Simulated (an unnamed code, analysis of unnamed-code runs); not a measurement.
## LiCl (Fm-3m): Mn_Li, q = +2

One charge state (+2) of a substitutional impurity in LiCl (Fm-3m), run in a cell of 64 host atoms with 1 Li taken out and 1 Mn put in.

Program: the unnamed code. Level of theory: plane-wave PAW DFT, PBE; relaxation and single points of a defect supercell at fixed charge in a uniform background. Results are calculated unless marked as measured.

In doubt: warnings of the run leave room for a lower electronic state, so energies may not be the lowest and differences between runs may mislead.

### 1. Set-up

The cell holds 64 atoms: 31 Li, 32 Cl and 1 Mn. Cell: a = 10.296 Å, b = 10.296 Å, c = 10.296 Å, α = 90.0°, β = 90.0°, γ = 90.0°. It derives from LiCl (space group Fm-3m). Nearest the centre at fractional (0.500, 0.500, 0.500): Mn57 at 0.00 Å, Cl61 at 2.57 Å, Cl31 at 2.57 Å, Cl46 at 2.57 Å, Cl53 at 2.57 Å, Cl62 at 2.57 Å, Cl63 at 2.57 Å, Li27 at 3.64 Å. The cell carries charge +2.

Known beforehand: the electronic dielectric constant, 2.95, and the static one, 15.37, from a response run on this crystal (DFPT, PBE) at that run's own cell.

The cell's shortest repeat is 10.3 Å.

The total moment is held at 2 μB.

### 2. Relaxing the atoms, PBE

Each atom starts 0.05 Å or so off its site in a random direction: a symmetric start keeps its symmetry, and would miss off-centre moves and Jahn–Teller distortions. Forces are taken at the zone centre alone. The cell holds 2 electrons fewer than the neutral one, with a uniform background that keeps it neutral on the whole. The moment is locked at 2 μB to get this spin state; other moments, where tried, are runs of their own.

Input file qp2_M2.relax_smeared/input.yaml:

```yaml
crystal:
  lattice:
    - [10.29599411, 0.0, 0.0]
    - [0.0, 10.29599411, 0.0]
    - [0.0, 0.0, 10.29599411]
  atoms:
    - { symbol: Li, position: [0.0, 0.0, 0.0] }
    - { symbol: Li, position: [0.0, 0.25, 0.25] }
    - { symbol: Li, position: [0.25, 0.0, 0.25] }
    - { symbol: Li, position: [0.25, 0.25, 0.0] }
    - { symbol: Cl, position: [0.0, 0.0, 0.25] }
    - { symbol: Cl, position: [0.0, 0.25, 0.0] }
    - { symbol: Cl, position: [0.25, 0.0, 0.0] }
    - { symbol: Cl, position: [0.25, 0.25, 0.25] }
    - { symbol: Li, position: [0.0, 0.0, 0.5] }
    - { symbol: Li, position: [0.0, 0.25, 0.75] }
    - { symbol: Li, position: [0.25, 0.0, 0.75] }
    - { symbol: Li, position: [0.25, 0.25, 0.5] }
    - { symbol: Cl, position: [0.0, 0.0, 0.75] }
    - { symbol: Cl, position: [0.0, 0.25, 0.5] }
    - { symbol: Cl, position: [0.25, 0.0, 0.5] }
    - { symbol: Cl, position: [0.25, 0.25, 0.75] }
    - { symbol: Li, position: [0.0, 0.5, 0.0] }
    - { symbol: Li, position: [0.0, 0.75, 0.25] }
    - { symbol: Li, position: [0.25, 0.5, 0.25] }
    - { symbol: Li, position: [0.25, 0.75, 0.0] }
    - { symbol: Cl, position: [0.0, 0.5, 0.25] }
    - { symbol: Cl, position: [0.0, 0.75, 0.0] }
    - { symbol: Cl, position: [0.25, 0.5, 0.0] }
    - { symbol: Cl, position: [0.25, 0.75, 0.25] }
    - { symbol: Li, position: [0.0, 0.5, 0.5] }
    - { symbol: Li, position: [0.0, 0.75, 0.75] }
    - { symbol: Li, position: [0.25, 0.5, 0.75] }
    - { symbol: Li, position: [0.25, 0.75, 0.5] }
    - { symbol: Cl, position: [0.0, 0.5, 0.75] }
    - { symbol: Cl, position: [0.0, 0.75, 0.5] }
    - { symbol: Cl, position: [0.25, 0.5, 0.5] }
    - { symbol: Cl, position: [0.25, 0.75, 0.75] }
    - { symbol: Li, position: [0.5, 0.0, 0.0] }
    - { symbol: Li, position: [0.5, 0.25, 0.25] }
    - { symbol: Li, position: [0.75, 0.0, 0.25] }
    - { symbol: Li, position: [0.75, 0.25, 0.0] }
    - { symbol: Cl, position: [0.5, 0.0, 0.25] }
    - { symbol: Cl, position: [0.5, 0.25, 0.0] }
    - { symbol: Cl, position: [0.75, 0.0, 0.0] }
    - { symbol: Cl, position: [0.75, 0.25, 0.25] }
    - { symbol: Li, position: [0.5, 0.0, 0.5] }
    - { symbol: Li, position: [0.5, 0.25, 0.75] }
    - { symbol: Li, position: [0.75, 0.0, 0.75] }
    - { symbol: Li, position: [0.75, 0.25, 0.5] }
    - { symbol: Cl, position: [0.5, 0.0, 0.75] }
    - { symbol: Cl, position: [0.5, 0.25, 0.5] }
    - { symbol: Cl, position: [0.75, 0.0, 0.5] }
    - { symbol: Cl, position: [0.75, 0.25, 0.75] }
    - { symbol: Li, position: [0.5, 0.5, 0.0] }
    - { symbol: Li, position: [0.5, 0.75, 0.25] }
    - { symbol: Li, position: [0.75, 0.5, 0.25] }
    - { symbol: Li, position: [0.75, 0.75, 0.0] }
    - { symbol: Cl, position: [0.5, 0.5, 0.25] }
    - { symbol: Cl, position: [0.5, 0.75, 0.0] }
    - { symbol: Cl, position: [0.75, 0.5, 0.0] }
    - { symbol: Cl, position: [0.75, 0.75, 0.25] }
    - { symbol: Mn, position: [0.5, 0.5, 0.5], spin: 2.0 }
    - { symbol: Li, position: [0.5, 0.75, 0.75] }
    - { symbol: Li, position: [0.75, 0.5, 0.75] }
    - { symbol: Li, position: [0.75, 0.75, 0.5] }
    - { symbol: Cl, position: [0.5, 0.5, 0.75] }
    - { symbol: Cl, position: [0.5, 0.75, 0.5] }
    - { symbol: Cl, position: [0.75, 0.5, 0.5] }
    - { symbol: Cl, position: [0.75, 0.75, 0.75] }
  host:
    repeats: [2, 2, 2]
    atoms:
      - { symbol: Li, position: [0.0, 0.0, 0.0] }
      - { symbol: Li, position: [0.0, 0.5, 0.5] }
      # ... 6 more atoms of the perfect host
total_charge: 2
basis:
  ecutwfc: 420
  xc_grid: 2
hamiltonian:
  xc: pbe
kpoints:
  mp_grid: { grid: [1, 1, 1] }
magnetization:
  spin_polarized: true
  initial_magnetization: 2
  spin_locking: { lock_magnetization: hard }
scf:
  occupations: { method: fermi_dirac, width: 0.01 }
  max_iter: 80
output:
  forces: true
  charged_corrections:
    epsilon: 2.95
    static_epsilon: 15.37
    defect_position: [0.5, 0.5, 0.5]
relax:
  f_tol: 0.01
  max_steps: 80
  random_displacement: { amplitude: 0.05, seed: 2470 }
checkpoint:
  write: "../qp2_M2.relax_smeared.run"
  compress: false
  write_wavefunctions: true
  write_every: 100000
```

The run is started by

```bash
$ dft run input.yaml --threads 4 --pin off --max-ram 7536MiB --backend cpu --events-out ev --progress --plain --runs-dir out
```

Numbers of over 12 decimals in the logs are rounded to 6 here.

The program printed:

```text
[... repeated set-up lines and file paths are left out, and long positions are rounded to six places ...]
Engine: dft, aarch64-unknown-linux-gnu
Pseudopotentials: kind: paw
Pseudopotential: Li, paw, valence charge 3, recommended cutoff 420 eV (normal), Li.paw
Pseudopotential: Cl, paw, valence charge 7, recommended cutoff 420 eV (normal), Cl.paw
Pseudopotential: Mn, paw, valence charge 15, recommended cutoff 420 eV (normal), Mn.paw
Functional definition: PBE
  parameter kappa = 0.804
  parameter beta = 0.066725
  exchange = pbe_x(kappa = kappa, mu = beta*pi^2/3)
  correlation = pbe_c(beta = beta)
Crystal: 64 atoms, lattice volume = 1091.453 Å³
Basis set: ecut = 420 eV, 21367 PW (Γ), exchange–correlation on 144×144×144 points (8 copies of the dense FFT grid, shifted against one another)
Bands: 230, of which v1, the nominal top of the filled ones, is band 165 counted from 1 (164 counted from 0)
Symmetry: 1 space group operations
k-points: 1
Non-local potential: Li, projectors of the file, l = 0: 3, l = 1: 2, l = 2: 1
Non-local potential: Cl, projectors of the file, l = 0: 2, l = 1: 2, l = 2: 2
Non-local potential: Mn, projectors of the file, l = 0: 3, l = 1: 2, l = 2: 3, l = 3: 1
PAW form: soft (Blöchl's): semilocal exchange-correlation on the pseudo side does not see the compensation charge
PAW one-centre angular grid: Li, 110 points (default); XC on 64 Gauss nodes
PAW one-centre angular grid: Cl, 110 points (default); XC on 64 Gauss nodes
PAW one-centre angular grid: Mn, 590 points (default); XC on 64 Gauss nodes
Initial density: superposition of atomic densities (chi_scale 0.1, normalization cell, long waves kept (reshape's long-wave potential 0.42 eV rms))
Starting moments: Σ|m| = 2 μB on 1 of 64 sites
Initial wavefunctions: pseudopotential atomic-orbital guess
Functional: x = pbe(κ = 0.804, μ = 0.219515), c = pbe(β = 0.066725)
SCF iter   1: F=—  HF=-44914.658823 eV  |F-HF|=—  |Δ(HF+E_count)|=         —  Δρ=6.37e-2 (↑6.13e-2 ↓6.37e-2)  dr2=2.36e2  dr2_m=2.80e-1  M=2.000 μB ∫|m|=2.010 μB  β_m=0.30  ethr=3.10e-3  ⟨swp⟩=7.0  Hψ=2096  notcnv=0  defer=94
preconditioner: auto → Kerker (q_TF=auto, 2.235 Å⁻¹)  [metal: Δε(μ)=0.010 eV  Ē_g=12.194 eV  σ=0.010 eV  W_gap=0.23  n_scr=202 (ndim 8)  ℏωp=18.1 eV  f_vac=0.000  D(μ)=131.40/eV (n_scr^D=1862)]
spin=Collinear: Kerker preconditioning applied to the charge; magnetization (m = ρ↑ − ρ↓) channel mixes plain (no charge-response kernel on spin).
SCF iter   2: F=—  HF=-44909.370459 eV  |F-HF|=—  |Δ(HF+E_count)|=    5.29e0  Δρ=1.54e-2 (↑1.54e-2 ↓1.31e-2)  dr2=1.05e1  dr2_m=1.58e-1  M=2.000 μB ∫|m|=2.636 μB  β_m=0.30  ethr=3.10e-3  ⟨swp⟩=3.5  Hψ=1224  notcnv=0  defer=112
SCF iter   3: F=—  HF=-44906.852341 eV  |F-HF|=—  |Δ(HF+E_count)|=    2.52e0  Δρ=1.08e-2 (↑1.08e-2 ↓9.83e-3)  dr2=3.71e0  dr2_m=1.24e-1  M=2.000 μB ∫|m|=2.617 μB  β_m=0.57  ethr=3.10e-3  ⟨swp⟩=2.0  Hψ=570  notcnv=0  defer=112
SCF iter   4: F=—  HF=-44906.513115 eV  |F-HF|=—  |Δ(HF+E_count)|=   3.39e-1  Δρ=5.75e-3 (↑4.28e-3 ↓5.75e-3)  dr2=1.23e0  dr2_m=2.78e-2  M=2.000 μB ∫|m|=2.637 μB  β_m=0.78  ethr=1.12e-3  ⟨swp⟩=3.5  Hψ=813  notcnv=0  defer=112
SCF iter   5: F=—  HF=-44906.958624 eV  |F-HF|=—  |Δ(HF+E_count)|=   4.46e-1  Δρ=4.73e-3 (↑2.48e-3 ↓4.73e-3)  dr2=2.96e-1  dr2_m=9.05e-2  M=2.000 μB ∫|m|=2.698 μB  β_m=0.89  ethr=3.73e-4  ⟨swp⟩=3.0  Hψ=881  notcnv=0  defer=112
SCF iter   6: F=—  HF=-44907.306850 eV  |F-HF|=—  |Δ(HF+E_count)|=         —  Δρ=7.87e-3 (↑4.93e-3 ↓7.87e-3)  dr2=9.78e-2  dr2_m=3.61e-1  M=2.000 μB ∫|m|=2.920 μB  β_m=1.00  ethr=8.98e-5  ⟨swp⟩=3.0  Hψ=814  notcnv=0  defer=112  κ⁻¹=8.1e-5(r=4)
SCF iter   7: F=—  HF=-44907.160444 eV  |F-HF|=—  |Δ(HF+E_count)|=   1.46e-1  Δρ=4.14e-3 (↑3.75e-3 ↓4.14e-3)  dr2=4.74e-1  dr2_m=5.74e-2  M=2.000 μB ∫|m|=2.821 μB  β_m=0.89  ethr=1.52e-5  ⟨swp⟩=4.0  Hψ=898  notcnv=0  defer=118
SCF iter   8: F=—  HF=-44907.132169 eV  |F-HF|=—  |Δ(HF+E_count)|=   2.83e-2  Δρ=1.51e-3 (↑8.63e-4 ↓1.51e-3)  dr2=6.29e-2  dr2_m=9.83e-3  M=2.000 μB ∫|m|=2.910 μB  β_m=0.90  ethr=1.52e-5  ⟨swp⟩=3.0  Hψ=814  notcnv=0  defer=118
SCF iter   9: F=—  HF=-44907.120491 eV  |F-HF|=—  |Δ(HF+E_count)|=   1.17e-2  Δρ=8.45e-4 (↑3.12e-4 ↓8.45e-4)  dr2=1.23e-2  dr2_m=1.82e-3  M=2.000 μB ∫|m|=2.952 μB  β_m=0.95  ethr=1.52e-5  ⟨swp⟩=3.0  Hψ=800  notcnv=0  defer=118
SCF iter  10: F=—  HF=-44907.118961 eV  |F-HF|=—  |Δ(HF+E_count)|=   1.53e-3  Δρ=4.23e-4 (↑4.17e-4 ↓4.23e-4)  dr2=2.14e-3  dr2_m=1.36e-3  M=2.000 μB ∫|m|=2.986 μB  β_m=0.98  ethr=3.74e-6  ⟨swp⟩=2.0  Hψ=801  notcnv=0  defer=118
SCF iter  11: F=—  HF=-44907.119809 eV  |F-HF|=—  |Δ(HF+E_count)|=   8.47e-4  Δρ=5.73e-4 (↑5.73e-4 ↓2.81e-4)  dr2=5.70e-3  dr2_m=1.41e-3  M=2.000 μB ∫|m|=3.054 μB  β_m=0.69  ethr=6.48e-7  ⟨swp⟩=2.0  Hψ=801  notcnv=0  defer=118
SCF iter  12: F=-44907.096908 eV  HF=-44907.123131 eV  |F-HF|=2.62e-2  |Δ(HF+E_count)|=   3.32e-3  Δρ=1.68e-3 (↑1.68e-3 ↓3.58e-4)  dr2=3.19e-2  dr2_m=9.49e-3  M=2.000 μB ∫|m|=2.985 μB  β_m=0.75  ethr=6.48e-7  ⟨swp⟩=3.0  Hψ=812  notcnv=0  defer=118  recentre
SCF iter  13: F=-44907.119147 eV  HF=-44907.119145 eV  |F-HF|=2.02e-6  |Δ(HF+E_count)|=   3.99e-3  Δρ=8.27e-5 (↑3.03e-5 ↓8.27e-5)  dr2=2.99e-5  dr2_m=2.66e-5  M=2.000 μB ∫|m|=3.020 μB  β_m=0.87  ethr=6.48e-7  ⟨swp⟩=3.0  Hψ=843  notcnv=0  defer=118
SCF iter  14: F=-44907.119194 eV  HF=-44907.119201 eV  |F-HF|=7.22e-6  |Δ(HF+E_count)|=         —  Δρ=6.19e-5 (↑3.01e-5 ↓6.19e-5)  dr2=2.05e-5  dr2_m=1.67e-5  M=2.000 μB ∫|m|=3.019 μB  β_m=1.00  ethr=9.06e-9  ⟨swp⟩=2.0  Hψ=826  notcnv=0  defer=118  κ⁻¹=4.5e-4(r=6)
SCF iter  15: F=—  HF=-44913.956996 eV  |F-HF|=—  |Δ(HF+E_count)|=         —  Δρ=3.08e-2 (↑3.08e-2 ↓2.78e-2)  dr2=4.69e0  dr2_m=8.20e0  M=2.000 μB ∫|m|=7.133 μB  β_m=1.00  ethr=1.52e-5  ⟨swp⟩=5.0  Hψ=981  notcnv=0  defer=118  κ⁻¹=4.5e-4(r=6)
SCF iter  16: F=—  HF=-44908.168190 eV  |F-HF|=—  |Δ(HF+E_count)|=    5.79e0  Δρ=2.52e-2 (↑1.52e-2 ↓2.52e-2)  dr2=2.50e0  dr2_m=3.69e0  M=2.000 μB ∫|m|=3.415 μB  β_m=0.87  ethr=1.52e-5  ⟨swp⟩=5.0  Hψ=1520  notcnv=0  defer=112
SCF iter  17: F=—  HF=-44907.381062 eV  |F-HF|=—  |Δ(HF+E_count)|=   7.87e-1  Δρ=8.94e-3 (↑8.94e-3 ↓4.80e-3)  dr2=1.24e0  dr2_m=2.61e-1  M=2.000 μB ∫|m|=2.888 μB  β_m=0.87  ethr=1.52e-5  ⟨swp⟩=5.0  Hψ=1425  notcnv=0  defer=112
SCF iter  18: F=—  HF=-44907.112006 eV  |F-HF|=—  |Δ(HF+E_count)|=   2.69e-1  Δρ=3.85e-3 (↑3.85e-3 ↓2.03e-3)  dr2=2.98e-1  dr2_m=2.53e-2  M=2.000 μB ∫|m|=3.261 μB  β_m=0.79  ethr=1.52e-5  ⟨swp⟩=5.0  Hψ=1118  notcnv=0  defer=112
[...]
SCF iter   6: F=—  HF=-44908.916820 eV  |F-HF|=—  |Δ(HF+E_count)|=   3.94e-6  Δρ=1.76e-5 (↑8.42e-6 ↓1.76e-5)  dr2=1.84e-6  dr2_m=1.03e-6  M=2.000 μB ∫|m|=2.416 μB  β_m=0.98  ethr=1.24e-9  ⟨swp⟩=3.0  Hψ=962  notcnv=0  defer=113
SCF iter   7: F=—  HF=-44908.916823 eV  |F-HF|=—  |Δ(HF+E_count)|=   3.25e-6  Δρ=1.33e-5 (↑6.34e-6 ↓1.33e-5)  dr2=6.85e-7  dr2_m=7.38e-7  M=2.000 μB ∫|m|=2.416 μB  β_m=0.99  ethr=5.56e-10  ⟨swp⟩=3.0  Hψ=957  notcnv=0  defer=113
SCF iter   8: F=—  HF=-44908.916824 eV  |F-HF|=—  |Δ(HF+E_count)|=   1.47e-6  Δρ=1.14e-5 (↑5.02e-6 ↓1.14e-5)  dr2=2.74e-7  dr2_m=5.57e-7  M=2.000 μB ∫|m|=2.416 μB  β_m=0.99  ethr=2.08e-10  ⟨swp⟩=2.5  Hψ=956  notcnv=0  defer=113
SCF iter   9: F=—  HF=-44908.916828 eV  |F-HF|=—  |Δ(HF+E_count)|=   3.19e-6  Δρ=8.54e-6 (↑4.10e-6 ↓8.54e-6)  dr2=2.25e-7  dr2_m=3.13e-7  M=2.000 μB ∫|m|=2.416 μB  β_m=1.00  ethr=8.30e-11  ⟨swp⟩=3.0  Hψ=1120  notcnv=0  defer=113
SCF iter  10: F=—  HF=-44908.916829 eV  |F-HF|=—  |Δ(HF+E_count)|=   1.83e-6  Δρ=7.39e-6 (↑3.18e-6 ↓7.39e-6)  dr2=1.31e-7  dr2_m=2.24e-7  M=2.000 μB ∫|m|=2.416 μB  β_m=1.00  ethr=6.83e-11  ⟨swp⟩=3.0  Hψ=1120  notcnv=0  defer=113
SCF iter  11: F=—  HF=-44908.916831 eV  |F-HF|=—  |Δ(HF+E_count)|=   1.18e-6  Δρ=7.18e-6 (↑2.63e-6 ↓7.18e-6)  dr2=9.24e-8  dr2_m=1.99e-7  M=2.000 μB ∫|m|=2.416 μB  β_m=1.00  ethr=3.96e-11  ⟨swp⟩=3.0  Hψ=1120  notcnv=0  defer=113
SCF iter  12: F=—  HF=-44908.916832 eV  |F-HF|=—  |Δ(HF+E_count)|=   8.57e-7  Δρ=6.83e-6 (↑2.20e-6 ↓6.83e-6)  dr2=8.87e-8  dr2_m=1.69e-7  M=2.000 μB ∫|m|=2.416 μB  β_m=0.78  ethr=2.80e-11  ⟨swp⟩=3.0  Hψ=1120  notcnv=0  defer=113
SCF iter  13: F=—  HF=-44908.916835 eV  |F-HF|=—  |Δ(HF+E_count)|=   3.49e-6  Δρ=5.81e-6 (↑1.11e-6 ↓5.81e-6)  dr2=7.68e-8  dr2_m=1.04e-7  M=2.000 μB ∫|m|=2.416 μB  β_m=1.00  ethr=2.69e-11  ⟨swp⟩=4.0  Hψ=1122  notcnv=0  defer=113
SCF iter  14: F=—  HF=-44908.916837 eV  |F-HF|=—  |Δ(HF+E_count)|=   2.13e-6  Δρ=4.85e-6 (↑1.40e-6 ↓4.85e-6)  dr2=4.87e-8  dr2_m=8.25e-8  M=2.000 μB ∫|m|=2.416 μB  β_m=1.00  ethr=2.33e-11  ⟨swp⟩=4.0  Hψ=1122  notcnv=0  defer=113
SCF iter  15: F=—  HF=-44908.916838 eV  |F-HF|=—  |Δ(HF+E_count)|=   1.20e-6  Δρ=4.45e-6 (↑2.10e-6 ↓4.45e-6)  dr2=1.69e-7  dr2_m=5.37e-8  M=2.000 μB ∫|m|=2.416 μB  β_m=1.00  ethr=1.48e-11  ⟨swp⟩=4.0  Hψ=1287  notcnv=0  defer=113
SCF iter  16: F=—  HF=-44908.916839 eV  |F-HF|=—  |Δ(HF+E_count)|=   2.61e-7  Δρ=2.14e-6 (↑2.14e-6 ↓1.56e-6)  dr2=8.12e-8  dr2_m=8.18e-9  M=2.000 μB ∫|m|=2.416 μB  β_m=0.88  ethr=1.48e-11  ⟨swp⟩=3.5  Hψ=1121  notcnv=0  defer=113
SCF iter  17: F=-44908.916839 eV  HF=-44908.916839 eV  |F-HF|=3.74e-8  |Δ(HF+E_count)|=   7.53e-9  Δρ=1.09e-6 (↑1.09e-6 ↓1.08e-6)  dr2=4.04e-8  dr2_m=1.82e-9  M=2.000 μB ∫|m|=2.416 μB  ethr=1.48e-11  ⟨swp⟩=1.5  Hψ=1493  notcnv=0
SCF 6 converged in 17 iterations: F = -44908.916839 eV  dr2 = 4.04e-8
relax step   6: F+E_penalty+E_count = -44908.91683854 eV  Δ(F+E_penalty+E_count) = -7.994e-4 eV  max|allowed force component| = 7.246e-3 eV/Å  Δτ_max = 0.0078 Å  (17 SCF iters, accepted)
NSCF: frozen V_eff on 1 k-points
the band table was solved once a step of the walk had ended and its energy, with any forces and stress, was formed, with the checks that follow a solve (2262 applications of the Hamiltonian). They found nothing against the state; [...]
SCF converged after 17 iterations
Stability checked in part: among states of this total moment the steps that led to this state did not find it unstable. No probe was made; neither looks for a lower state of another moment (fixed_total_moment; see scf.lower_state_search)
Magnetization: 2.0000 μB (166.0000 up, 164.0000 down)
Absolute magnetization: 2.4120 μB (∫|ρ↑−ρ↓|, with the PAW one-centre terms)
Spin contamination: 0.1746 ħ² per cell (⟨S²⟩ above its minimum at these occupations)
Per-site moments (μB) at R_I (Å): [(-4.256302848236735e-6, 1.071617), (2.0672872746760848e-5, 1.050071), (1.0695989425944457e-5, 1.049154), [... 61 left out ...]
Free energy (F): -44908.916839 eV
Harris-Foulkes:  -44908.916839 eV  (|F-HF|=3.74e-8)
Internal energy: -44908.916839 eV  (E = F + TS)
E sigma→0 (E₀):  -44908.916839 eV
Fermi energy:    3.728724 (↑ 3.261098, ↓ 3.782267) eV
--- Per-component energies (eV) ---
  E_band       = -3618.000638
  E_kinetic    = 6135.328564
  E_local      = -14319.327512  (includes V_loc(G=0)·N_el)
  E_nonlocal   = 122.232946
  E_hartree    = 4763.470810
  E_xc         = -3879.660930
  E_vxc        = -4486.264756  (∫ρ·V_xc dr)
  E_paw        = -23051.946917  (= ΣΔE_a)
  E_vpaw       = -596.928766  (= ΣTr[D̂ρ^β])
  E_aug_tail   = 0.003221  (compensation charges beyond the density's cutoff)
  E_ewald      = -14679.017021
  E_smearing   = -0.000000  (= −TS)
  E_closure    = 0.000000  (closes the sum)
  E_deformation_potential = 22.832729  (in the stress; not in F)
  Σ components = -44908.916839   (vs F -44908.916839, Δ=0.00e0)
--- Forces (eV/Å), atoms counted from 1 ---
  atom   1  Li     0.00105756    -0.00033643    -0.00012772
  atom   2  Li    -0.00082318     0.00055743     0.00041973
  [... 9 atoms left out ...]
  atom  12  Li    -0.00213142    -0.00039756    -0.00056842
  [... 18 atoms left out ...]
  atom  31  Cl     0.00724496    -0.00148673    -0.00032770
  [... 2 atoms left out ...]
  atom  34  Li    -0.00116670     0.00119715    -0.00097658
  [... 7 atoms left out ...]
  atom  42  Li     0.00049791    -0.00046066     0.00074901
  [... 3 atoms left out ...]
  atom  46  Cl    -0.00046214     0.00109088     0.00075062
  [... 6 atoms left out ...]
  atom  53  Cl     0.00161072     0.00065589    -0.00320420
  [... 3 atoms left out ...]
  atom  57  Mn    -0.00134065     0.00221770    -0.00109353
  [... 3 atoms left out ...]
  atom  61  Cl     0.00045046    -0.00019547     0.00177857
  atom  62  Cl     0.00075853    -0.00254822     0.00073358
  atom  63  Cl    -0.00605108    -0.00021261     0.00108726
  [... 1 atom left out ...]
  max |Σ_I F_I| component: 1.56e-4 eV/Å
--- Charged-cell corrections in eV (Makov–Payne, q = +2.000 e, ε = 15.370) ---
  F (periodic)     = -44908.916839  (uncorrected; the corrections below are reported, never added to it)
  E_corr1          = +0.516350  (monopole, q²α_M/2εL)
  F Makov-Payne    = -44908.400488  (F + E_corr1; no measured alignment; for a localised charge, not one spread in a band: unchecked)
  no potential alignment in this run, which stands beside a crystal: run the host's input off dft write-host-input, and read the two finished runs by dft place-levels (neither reads a slab, a wire or a sheet, whose cell leaves a vacuum)
--- Band table (eV) ---
  k-point 0 ↑: bands = ["-77.4558", "-47.0337", "-45.7603", "-45.7521", [... 222 left out ...] "11.7756", "11.7906", "11.7979", "11.8772"]
  k-point 0 ↓: bands = ["-75.3096", "-44.2878", "-44.0352", "-43.9384", [... 222 left out ...] "11.8030", "11.8056", "11.8083", "11.8766"]
--- Relaxed structure (6 steps of the walk, 5 accepted, 0 SCFs on fresh bases) ---
  F+E_penalty+E_count = -44908.91683854 eV   max|allowed force component| = 7.246e-3 eV/Å
  atoms:
    - { symbol: Li, position: [-0.000243, -0.000108, -0.000304] }
    - { symbol: Li, position: [-3.6194484913875695e-5, 0.247029, 0.246853] }
    [... 9 atoms left out ...]
    - { symbol: Li, position: [0.239837, 0.240354, 0.499355] }
    [... 18 atoms left out ...]
    - { symbol: Cl, position: [0.272978, 0.499857, 0.499761] }
    [... 2 atoms left out ...]
    - { symbol: Li, position: [0.500058, 0.239321, 0.239302] }
    [... 7 atoms left out ...]
    - { symbol: Li, position: [0.499807, 0.239364, 0.760107] }
    [... 3 atoms left out ...]
    - { symbol: Cl, position: [0.499784, 0.273374, 0.499470] }
    [... 6 atoms left out ...]
    - { symbol: Cl, position: [0.499827, 0.499737, 0.273203] }
    [... 3 atoms left out ...]
    - { symbol: Mn, position: [0.499859, 0.499891, 0.499648] }
    [... 3 atoms left out ...]
    - { symbol: Cl, position: [0.499820, 0.500079, 0.726080] }
    - { symbol: Cl, position: [0.499923, 0.726495, 0.499730] }
    - { symbol: Cl, position: [0.726675, 0.500047, 0.499464] }
    [... 1 atom left out ...]
```

The job ended after 7 min (4 threads of Arm Neoverse V1, shared host; peak memory 1.9 GiB; 27 min of CPU time).

[end of part 1 of 2]

[Logs are printed without paths, hosts, clocks, repeated set-up lines and the standing remarks that a program may print on its own settings, such as how far it seeks lower states.]

[Hosts, paths, dates, database ids (printed as entryN), source tags and the programs' standing remarks are cut or masked in the printed files.]

[A defect's name tells the site on which it was built; relaxed atoms can leave that site.]

[For some hosts the program warned that the k-mesh of the response run may be too coarse for force constants and the static dielectric constant; such warnings are not shown here.]
